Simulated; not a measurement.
# Computing U for Nb in NbSeS monolayer, part 2 of 3

Aim: see how the computed U of Nb in NbSeS monolayer follows the conditions that the steps change.

functionals named at each step; plane waves, U on orthogonalised atomic orbitals unless named otherwise, collinear spin, no spin–orbit coupling.

So far, computed U (eV): step 3 (PBE, q-mesh 3×3×1) 2.92; step 4 (PBE, q-mesh 3×3×1, from U = 1.5 eV) 2.86; step 5 (PBE, q-mesh 2×2×1, strain in the plane to area × 1.08) 2.85; step 6 (PBE, q-mesh 3×3×1, from U = 4.5 eV) 2.88.

### Step 8. PBE, q-mesh 2×2×1, strain in the plane to area × 1.04

Level of this step: PBE with U on Nb d by linear response, ortho-atomic projectors.

A change of volume alters both the overlap and the screening, so U need not stay put.

The cell differs from that of the last finished run.

input.yaml reads:

```yaml
crystal:
  lattice:
    - [3.5042061701, 2.947e-07, 0.0]
    - [-1.75210334, 3.0347314155, 0.0]
    - [0.0, 0.0, 18.228785]
  atoms:
    - { symbol: Nb, position: [0.0, 0.0, 0.505791], spin: 0.5 }
    - { symbol: Se, position: [0.333333333, 0.666666667, 0.411437] }
    - { symbol: S, position: [0.333333333, 0.666666667, 0.588563] }
magnetization:
  spin_polarized: true
kpoints:
  mp_grid: { grid: [6, 6, 1] }
hamiltonian:
  xc: pbe
  hubbard:
    sites: [{ species: Nb, l: d, u_eff: linear-response }]
    projectors: ortho-atomic
    lr: { qmesh: [2, 2, 1] }
scf:
  occupations: { method: fermi_dirac, width: 0.05 }
output:
  eigenvalues: true
```

Run with:

```sh
> dft run input.yaml --threads 4 --pin off --max-ram 8192MiB --backend cpu --events-out ev --progress --plain --runs-dir out
```

Numbers of over 12 decimals in the logs are rounded to 6 here.

The program printed:

```text
[...]
LR-U cycle 1: input U_eff = [0.000] eV
Crystal: 3 atoms, lattice volume = 193.851 Å³
Basis set: ecut = 420 eV, 3763 PW (Γ)
Bands: 22, of which v1, the nominal top of the filled ones, is band 18 counted from 1 (17 counted from 0)
Symmetry: 6 space group operations
[...]
k-points: 7 of 36 (time reversal used)
[...]
k-point 0 ↑: bands = [... 14 lower, -1.9828, -1.9362, -1.9362, -0.5165, 1.8652, 1.8652, 1.9501, 1.9501]
  k-point 1 ↑: bands = [... 14 lower, -2.9381, -2.2768, -1.6197, -0.9232, 1.3536, 1.6024, 1.7841, 2.3944]
  k-point 2 ↑: bands = [... 14 lower, -3.2659, -2.1285, -1.9748, -1.6232, 1.1202, 1.2282, 2.4120, 3.1247]
  k-point 6 ↓: bands = [... 14 lower, -3.7135, -3.0936, -2.1556, 0.5749, 2.2813, 2.9481, 3.4208, 3.8234]
Occupation matrices written to <dir>
[key lines of the parts left out:]
SCF converged after 17 iterations
Magnetization: 0.9997 μB (17.9998 up, 17.0002 down)
Free energy (F): -10923.063881 eV
Fermi energy:    -0.297536 eV
```

The job ended after 17 s (4 threads of Arm Neoverse V1, shared host; peak memory 0.64 GiB; 64 s of CPU time).

Bare and screened response, and U:

```csv
site,electrons,χ₀ (1/eV),χ (1/eV),U (eV)
Nb1,4.033,-1.129,-0.2675,2.84
```

For Nb1 the on-site elements alone give 1/χ₀ − 1/χ = 2.85 eV, the inverses of the full matrices 2.81 eV, and the program reports 2.84 eV, after an interpolation towards a dense mesh that it makes on unshifted meshes and on single cells of several shells. The state, moments and gap printed next belong to the closing SCF at this U.

Numbers from this step:

```yaml
magnetization: 1 μB
final_state: ferromagnetic
largest_moment: 0.699 μB
```

U on Nb is 2.84 eV here against 2.85 eV (-0.4 %) in the run that differs in the volume alone (PBE, q-mesh 2×2×1, strain in the plane to area × 1.08), at 1.0 times its CPU time.

### Step 9. PBE, q-mesh 3×3×1, from U = 3 eV

The response is now measured on a state that already has a U. Where the value that comes out equals the one put in, U is self-consistent.

input.yaml, the sections that differ from step 8:

```yaml
crystal:
  lattice:
    - [3.436156854, 2.89e-07, 0.0]
    - [-1.718078677, 2.975798982, 0.0]
    - [0.0, 0.0, 18.228785]
  atoms:
    - { symbol: Nb, position: [0.0, 0.0, 0.505791], spin: 0.5 }
    - { symbol: Se, position: [0.333333333, 0.666666667, 0.411437] }
    - { symbol: S, position: [0.333333333, 0.666666667, 0.588563] }
hamiltonian:
  xc: pbe
  hubbard:
    sites: [{ species: Nb, l: d, u_eff: linear-response, starting_u: 3.0 }]
    projectors: ortho-atomic
    lr: { qmesh: [3, 3, 1] }
# magnetization, kpoints, scf, output: as in step 8
```

The program printed:

```text
[...]
LR-U cycle 1: input U_eff = [3.000] eV
Crystal: 3 atoms, lattice volume = 186.395 Å³
Basis set: ecut = 420 eV, 3589 PW (Γ)
Bands: 22, of which v1, the nominal top of the filled ones, is band 18 counted from 1 (17 counted from 0)
Symmetry: 6 space group operations
[...]
k-points: 7 of 36 (time reversal used)
[...]
k-point 0 ↑: bands = [... 14 lower, -1.9093, -1.6505, -1.6505, -0.3196, 2.2400, 2.2400, 2.3348, 2.3348]
  k-point 1 ↑: bands = [... 14 lower, -2.8000, -2.0126, -1.4464, -0.7127, 1.6566, 1.9629, 2.1497, 2.8083]
  k-point 2 ↑: bands = [... 14 lower, -3.0712, -1.8389, -1.8233, -1.4520, 1.4939, 1.5741, 2.8174, 3.5615]
  k-point 6 ↓: bands = [... 14 lower, -3.5349, -2.9555, -2.0363, 0.8179, 2.6268, 3.2085, 3.8332, 4.3580]
Occupation matrices written to <dir>
[key lines of the parts left out:]
SCF converged after 19 iterations
Magnetization: 0.9991 μB (17.9996 up, 17.0004 down)
Free energy (F): -10923.042725 eV
Fermi energy:    -0.111334 eV
```

Wall time 20 s (4 threads); peak memory 0.7 GiB; 76 s of CPU time.

The response of each shell:

```csv
site,electrons,χ₀ (1/eV),χ (1/eV),U (eV)
Nb1,3.990,-0.8269,-0.2446,2.87
```

For Nb1 the on-site elements alone give 1/χ₀ − 1/χ = 2.88 eV, the inverses of the full matrices 2.87 eV, and the program reports 2.87 eV. The state, moments and gap printed next belong to the closing SCF at this U.

Read from the output:

* magnetization: 0.999 μB
* final state: ferromagnetic
* largest moment: 0.663 μB

U on Nb is 2.87 eV here against 2.88 eV (-0.2 %) in the run that differs in the starting U alone (PBE, q-mesh 3×3×1, from U = 4.5 eV), at 1.00 times its CPU time.

### Step 10. PBE, q-mesh 3×3×1, 0.25 holes a magnetic atom

Added charge changes the screening, and the filling of the shell where it goes there.

input.yaml, the sections that differ from step 9:

```yaml
total_charge: 0.25
hamiltonian:
  xc: pbe
  hubbard:
    sites: [{ species: Nb, l: d, u_eff: linear-response }]
    projectors: ortho-atomic
    lr: { qmesh: [3, 3, 1] }
scf:
  occupations: { method: fermi_dirac, width: 0.1 }
# crystal, magnetization, kpoints, output: as in step 9
```

The program printed:

```text
[...]
LR-U cycle 1: input U_eff = [0.000] eV
Crystal: 3 atoms, lattice volume = 186.395 Å³
Basis set: ecut = 420 eV, 3589 PW (Γ)
Bands: 22, of which v1, the nominal top of the filled ones, is band 17 counted from 1 (16 counted from 0)
Symmetry: 6 space group operations
[...]
k-points: 7 of 36 (time reversal used)
[...]
k-point 1 ↑: bands = [... 13 lower, -5.4188, -5.1961, -4.4920, -3.7051, -2.8870, -0.6594, -0.4456, -0.2673, ... 1 higher]
  k-point 2 ↑: bands = [... 13 lower, -6.3995, -5.5660, -4.2545, -4.1064, -3.6980, -0.9313, -0.6528, 0.4131, ... 1 higher]
  k-point 6 ↓: bands = [... 13 lower, -6.3060, -5.9271, -5.3611, -4.4180, -1.7587, -0.0867, 0.7574, 1.3086, ... 1 higher]
Occupation matrices written to <dir>
[key lines of the parts left out:]
SCF converged after 20 iterations
Magnetization: 0.7531 μB (17.7515 up, 16.9985 down)
Free energy (F): -10922.580858 eV
Fermi energy:    -3.148342 eV
```

The job ended after 24 s (4 threads; peak memory 0.71 GiB).

Bare and screened response, and U:

```csv
site,electrons,χ₀ (1/eV),χ (1/eV),U (eV)
Nb1,4.032,-1.210,-0.2680,2.90
```

For Nb1 the on-site elements alone give 1/χ₀ − 1/χ = 2.91 eV, the inverses of the full matrices 2.88 eV, and the program reports 2.90 eV, after an interpolation towards a dense mesh that it makes on unshifted meshes and on single cells of several shells. The state, moments and gap printed next belong to the closing SCF at this U.

Read from the output:

* magnetization: 0.753 μB
* final state: ferromagnetic
* largest moment: 0.535 μB

U on Nb is 2.90 eV. No earlier run differs from this one in a single respect, so no shift is read off.

### Step 11. PBE, q-mesh 3×3×1, strain in the plane to area × 0.96

A change of volume alters both the overlap and the screening, so U need not stay put.

The cell differs from that of the last finished run.

input.yaml, the sections that differ from step 10:

```yaml
crystal:
  lattice:
    - [3.3667323874, 2.832e-07, 0.0]
    - [-1.6833664386, 2.9156756332, 0.0]
    - [0.0, 0.0, 18.228785]
  atoms:
    - { symbol: Nb, position: [0.0, 0.0, 0.505791], spin: 0.5 }
    - { symbol: Se, position: [0.333333333, 0.666666667, 0.411437] }
    - { symbol: S, position: [0.333333333, 0.666666667, 0.588563] }
scf:
  occupations: { method: fermi_dirac, width: 0.05 }
# magnetization, kpoints, hamiltonian, output: as in step 10
# total_charge: removed
```

The program printed:

```text
[...]
LR-U cycle 1: input U_eff = [0.000] eV
Crystal: 3 atoms, lattice volume = 178.939 Å³
Basis set: ecut = 420 eV, 3529 PW (Γ)
Bands: 22, of which v1, the nominal top of the filled ones, is band 18 counted from 1 (17 counted from 0)
Symmetry: 6 space group operations
[...]
k-points: 7 of 36 (time reversal used)
[...]
k-point 0 ↑: bands = [... 14 lower, -1.8293, -1.3319, -1.3319, -0.1307, 2.6443, 2.6443, 2.7596, 2.7596]
  k-point 1 ↑: bands = [... 14 lower, -2.6567, -1.7183, -1.2453, -0.4972, 1.9746, 2.3544, 2.5464, 3.2585]
  k-point 2 ↑: bands = [... 14 lower, -2.8518, -1.6923, -1.4832, -1.2675, 1.9009, 1.9281, 3.2475, 4.0312]
  k-point 6 ↓: bands = [... 14 lower, -3.3331, -2.8052, -1.9020, 1.0809, 3.0201, 3.4770, 4.2707, 4.9441]
Occupation matrices written to <dir>
[key lines of the parts left out:]
SCF converged after 19 iterations
Magnetization: 0.9987 μB (17.9994 up, 17.0006 down)
Free energy (F): -10922.921345 eV
Fermi energy:    0.057469 eV
```

Run time: 22 s. Hardware: 4 threads; peak memory 0.69 GiB; 82 s of CPU time.

The response of each shell:

```csv
site,electrons,χ₀ (1/eV),χ (1/eV),U (eV)
Nb1,4.138,-1.160,-0.2635,2.93
```

For Nb1 the on-site elements alone give 1/χ₀ − 1/χ = 2.93 eV, the inverses of the full matrices 2.90 eV, and the program reports 2.93 eV, after an interpolation towards a dense mesh that it makes on unshifted meshes and on single cells of several shells. The state, moments and gap printed next belong to the closing SCF at this U.

Read from the output:

- magnetization: 0.999 μB
- final state: ferromagnetic
- largest moment: 0.629 μB

U on Nb is 2.93 eV here against 2.92 eV (+0.2 %) in the run that differs in the volume alone (PBE, q-mesh 3×3×1), at 0.95 times its CPU time.

### Step 12. PBE, q-mesh 3×3×1, 0.25 electrons a magnetic atom

Added charge changes the screening, and the filling of the shell where it goes there.

input.yaml, the sections that differ from step 11:

```yaml
crystal:
  lattice:
    - [3.436156854, 2.89e-07, 0.0]
    - [-1.718078677, 2.975798982, 0.0]
    - [0.0, 0.0, 18.228785]
  atoms:
    - { symbol: Nb, position: [0.0, 0.0, 0.505791], spin: 0.5 }
    - { symbol: Se, position: [0.333333333, 0.666666667, 0.411437] }
    - { symbol: S, position: [0.333333333, 0.666666667, 0.588563] }
total_charge: -0.25
scf:
  occupations: { method: fermi_dirac, width: 0.1 }
# magnetization, kpoints, hamiltonian, output: as in step 11
```

The program printed:

```text
[...]
LR-U cycle 1: input U_eff = [0.000] eV
Crystal: 3 atoms, lattice volume = 186.395 Å³
Basis set: ecut = 420 eV, 3589 PW (Γ)
Bands: 22, of which v1, the nominal top of the filled ones, is band 18 counted from 1 (17 counted from 0)
Symmetry: 6 space group operations
[...]
k-points: 7 of 36 (time reversal used)
[...]
--- Band table (eV; the first three rows and the last of 14) ---
  k-point 0 ↑: bands = [... 14 lower, 0.1157, 0.7681, 0.7681, 1.9294, 2.8097, 3.9319, 4.6361, 4.6361]
  k-point 1 ↑: bands = [... 14 lower, -0.5262, 0.4140, 0.7055, 1.6343, 3.2578, 3.9153, 4.2824, 4.3581]
  k-point 2 ↑: bands = [... 14 lower, -0.6886, 0.3408, 0.5530, 0.9694, 3.9087, 3.9976, 4.6936, 5.0657]
  k-point 6 ↓: bands = [... 14 lower, -1.3726, -0.7332, 0.1344, 2.9277, 4.6990, 5.4147, 5.9694, 6.6541]
Occupation matrices written to <dir>
[key lines of the parts left out:]
SCF converged after 24 iterations
Magnetization: 0.7484 μB (17.9992 up, 17.2508 down)
Free energy (F): -10922.610665 eV
Fermi energy:    2.339851 eV
```

Elapsed: 24 s, on 4 threads; peak memory 0.71 GiB; 92 s of CPU time.

Site by site:

```csv
site,electrons,χ₀ (1/eV),χ (1/eV),U (eV)
Nb1,4.148,-1.313,-0.2657,2.99
```

For Nb1 the on-site elements alone give 1/χ₀ − 1/χ = 3.00 eV, the inverses of the full matrices 2.96 eV, and the program reports 2.99 eV, after an interpolation towards a dense mesh that it makes on unshifted meshes and on single cells of several shells. The state, moments and gap printed next belong to the closing SCF at this U.

Numbers from this step:

```yaml
magnetization: 0.748 μB
final_state: ferromagnetic
largest_moment: 0.498 μB
```

U on Nb is 2.99 eV here against 2.90 eV (+3 %) in the run that differs in the filling alone (PBE, q-mesh 3×3×1, 0.25 holes a magnetic atom), at 0.99 times its CPU time. The responses were measured on unlike states (moments lost against chosen order), so the shift is not from that alone.

The run lost its typed moments on the way, so U belongs to another state than the closing one.

The run warns that the state on which the response was measured is in doubt.

### Step 13. PBE, q-mesh 3×3×1, strain in the plane to area × 0.92

A change of volume alters both the overlap and the screening, so U need not stay put.

The cell differs from that of the last finished run.

input.yaml, the sections that differ from step 12:

```yaml
crystal:
  lattice:
    - [3.2958458719, 2.772e-07, 0.0]
    - [-1.6479231757, 2.854286113, 0.0]
    - [0.0, 0.0, 18.228785]
  atoms:
    - { symbol: Nb, position: [0.0, 0.0, 0.505791], spin: 0.5 }
    - { symbol: Se, position: [0.333333333, 0.666666667, 0.411437] }
    - { symbol: S, position: [0.333333333, 0.666666667, 0.588563] }
scf:
  occupations: { method: fermi_dirac, width: 0.05 }
# magnetization, kpoints, hamiltonian, output: as in step 12
# total_charge: removed
```

The program printed:

```text
[...]
LR-U cycle 1: input U_eff = [0.000] eV
Crystal: 3 atoms, lattice volume = 171.483 Å³
Basis set: ecut = 420 eV, 3397 PW (Γ)
Bands: 22, of which v1, the nominal top of the filled ones, is band 18 counted from 1 (17 counted from 0)
Symmetry: 6 space group operations
[...]
k-points: 7 of 36 (time reversal used)
[...]
k-point 0 ↑: bands = [... 14 lower, -1.7417, -0.9749, -0.9749, 0.0538, 3.0836, 3.0836, 3.2309, 3.2309]
  k-point 1 ↑: bands = [... 14 lower, -2.4120, -1.3885, -1.0111, -0.2722, 2.3119, 2.7828, 2.9795, 3.7506]
  k-point 2 ↑: bands = [... 14 lower, -2.6039, -1.5308, -1.1022, -1.0637, 2.2931, 2.3486, 3.7036, 4.5380]
  k-point 6 ↓: bands = [... 14 lower, -3.1058, -2.6414, -1.7505, 1.3572, 3.4543, 3.7519, 4.7266, 5.5853]
Occupation matrices written to <dir>
[key lines of the parts left out:]
SCF converged after 19 iterations
Magnetization: 0.9982 μB (17.9991 up, 17.0009 down)
Free energy (F): -10922.719806 eV
Fermi energy:    0.228746 eV
```

It took 24 s on 4 threads; peak memory 0.68 GiB.

The response of each shell:

```csv
site,electrons,χ₀ (1/eV),χ (1/eV),U (eV)
Nb1,4.201,-1.227,-0.2639,2.97
```

For Nb1 the on-site elements alone give 1/χ₀ − 1/χ = 2.97 eV, the inverses of the full matrices 2.93 eV, and the program reports 2.97 eV, after an interpolation towards a dense mesh that it makes on unshifted meshes and on single cells of several shells. The state, moments and gap printed next belong to the closing SCF at this U.

This step gave:

| Quantity | Value |
| --- | --- |
| magnetization | 0.998 μB |
| final state | ferromagnetic |
| largest moment | 0.593 μB |

U on Nb is 2.97 eV here against 2.93 eV (+1 %) in the run that differs in the volume alone (PBE, q-mesh 3×3×1, strain in the plane to area × 0.96), at 1.1 times its CPU time.

### Step 14. PBEsol, q-mesh 3×3×1

U mends what the functional lacks, so it depends on the functional.

Edit input.yaml of step 13 so:

```diff
@@ -2,4 +2,4 @@
   lattice:
-    - [3.2958458719, 2.772e-07, 0.0]
-    - [-1.6479231757, 2.854286113, 0.0]
+    - [3.436156854, 2.89e-07, 0.0]
+    - [-1.718078677, 2.975798982, 0.0]
     - [0.0, 0.0, 18.228785]
@@ -14,3 +14,3 @@
 hamiltonian:
-  xc: pbe
+  xc: pbesol
   hubbard:
```

The program printed:

```text
[...]
LR-U cycle 1: input U_eff = [0.000] eV
Crystal: 3 atoms, lattice volume = 186.395 Å³
Basis set: ecut = 420 eV, 3589 PW (Γ)
Bands: 22, of which v1, the nominal top of the filled ones, is band 18 counted from 1 (17 counted from 0)
Symmetry: 6 space group operations
[...]
k-points: 7 of 36 (time reversal used)
[...]
k-point 0 ↑: bands = [... 14 lower, -1.9679, -1.7052, -1.7052, -0.3460, 2.1765, 2.1765, 2.2862, 2.2862]
  k-point 1 ↑: bands = [... 14 lower, -2.8673, -2.0703, -1.5010, -0.7476, 1.6024, 1.9154, 2.0831, 2.7483]
  k-point 2 ↑: bands = [... 14 lower, -3.1346, -1.8953, -1.8776, -1.4982, 1.4502, 1.5382, 2.7473, 3.5088]
  k-point 6 ↓: bands = [... 14 lower, -3.5892, -3.0208, -2.0769, 0.6990, 2.4884, 3.1450, 3.7620, 4.3086]
Occupation matrices written to <dir>
[key lines of the parts left out:]
SCF converged after 19 iterations
Magnetization: 0.9973 μB (17.9986 up, 17.0014 down)
Free energy (F): -10804.083984 eV
Fermi energy:    -0.197771 eV
```

The job ended after 23 s (4 threads; peak memory 0.71 GiB).

The response of each shell:

```csv
site,electrons,χ₀ (1/eV),χ (1/eV),U (eV)
Nb1,4.095,-1.226,-0.2663,2.93
```

For Nb1 the on-site elements alone give 1/χ₀ − 1/χ = 2.94 eV, the inverses of the full matrices 2.91 eV, and the program reports 2.93 eV, after an interpolation towards a dense mesh that it makes on unshifted meshes and on single cells of several shells. The state, moments and gap printed next belong to the closing SCF at this U.

Numbers from this step:

| Property | Result |
| --- | --- |
| magnetization | 0.997 μB |
| final state | ferromagnetic |
| largest moment | 0.649 μB |

U on Nb is 2.93 eV here against 2.92 eV (+0.4 %) in the run that differs in the functional alone (PBE, q-mesh 3×3×1), at 1.0 times its CPU time.

### Step 15. LDA, q-mesh 3×3×1

U mends what the functional lacks, so it depends on the functional.

Edit input.yaml of step 14 so:

```diff
@@ -14,3 +14,3 @@
 hamiltonian:
-  xc: pbesol
+  xc: lda
   hubbard:
```

The program printed:

```text
[...]
LR-U cycle 1: input U_eff = [0.000] eV
Crystal: 3 atoms, lattice volume = 186.395 Å³
Basis set: ecut = 420 eV, 3589 PW (Γ)
Bands: 22, of which v1, the nominal top of the filled ones, is band 18 counted from 1 (17 counted from 0)
Symmetry: 6 space group operations
[...]
k-points: 7 of 36 (time reversal used)
[...]
k-point 0 ↑: bands = [... 14 lower, -2.1587, -1.8691, -1.8691, -0.4499, 1.9944, 1.9944, 2.1088, 2.1088]
  k-point 1 ↑: bands = [... 14 lower, -3.0396, -2.2289, -1.6724, -0.8481, 1.4252, 1.7483, 1.8963, 2.5617]
  k-point 2 ↑: bands = [... 14 lower, -3.3020, -2.0525, -2.0382, -1.5945, 1.3013, 1.4005, 2.5528, 3.3201]
  k-point 6 ↓: bands = [... 14 lower, -3.7357, -3.1774, -2.2354, 0.3920, 2.1375, 2.9385, 3.4965, 4.0856]
Occupation matrices written to <dir>
[key lines of the parts left out:]
SCF converged after 21 iterations
Magnetization: 0.9815 μB (17.9907 up, 17.0093 down)
Free energy (F): -10694.654296 eV
Fermi energy:    -0.414897 eV
```

The job ended after 25 s (4 threads; peak memory 0.69 GiB; 94 s of CPU time).

Bare and screened response, and U:

```csv
site,electrons,χ₀ (1/eV),χ (1/eV),U (eV)
Nb1,4.104,-1.463,-0.2700,3.01
```

For Nb1 the on-site elements alone give 1/χ₀ − 1/χ = 3.02 eV, the inverses of the full matrices 2.97 eV, and the program reports 3.01 eV, after an interpolation towards a dense mesh that it makes on unshifted meshes and on single cells of several shells. The state, moments and gap printed next belong to the closing SCF at this U.

This step gave:

* magnetization: 0.981 μB
* final state: ferromagnetic
* largest moment: 0.619 μB

U on Nb is 3.01 eV here against 2.93 eV (+3 %) in the run that differs in the functional alone (PBEsol, q-mesh 3×3×1), at 1.1 times its CPU time. The responses were measured on unlike states (moments lost against chosen order), so the shift is not from that alone.

The run lost its typed moments on the way, so U belongs to another state than the closing one.

The run warns that the state on which the response was measured is in doubt.

(Part 2 of 3 ends here.)

[Logs and program files are shortened in this print: banners, set-up blocks, solver, clock and traceback lines can be left out without a mark of their own.]

[Logs are printed without paths, hosts, clocks, repeated set-up lines and the standing remarks that a program may print on its own settings, such as how far it seeks lower states.]

[Hosts, paths, dates, database ids (printed as entryN), source tags and the programs' standing remarks are cut or masked in the printed files.]

[Where a cell is said to come from a database of computed structures, the database is the Materials Project.]
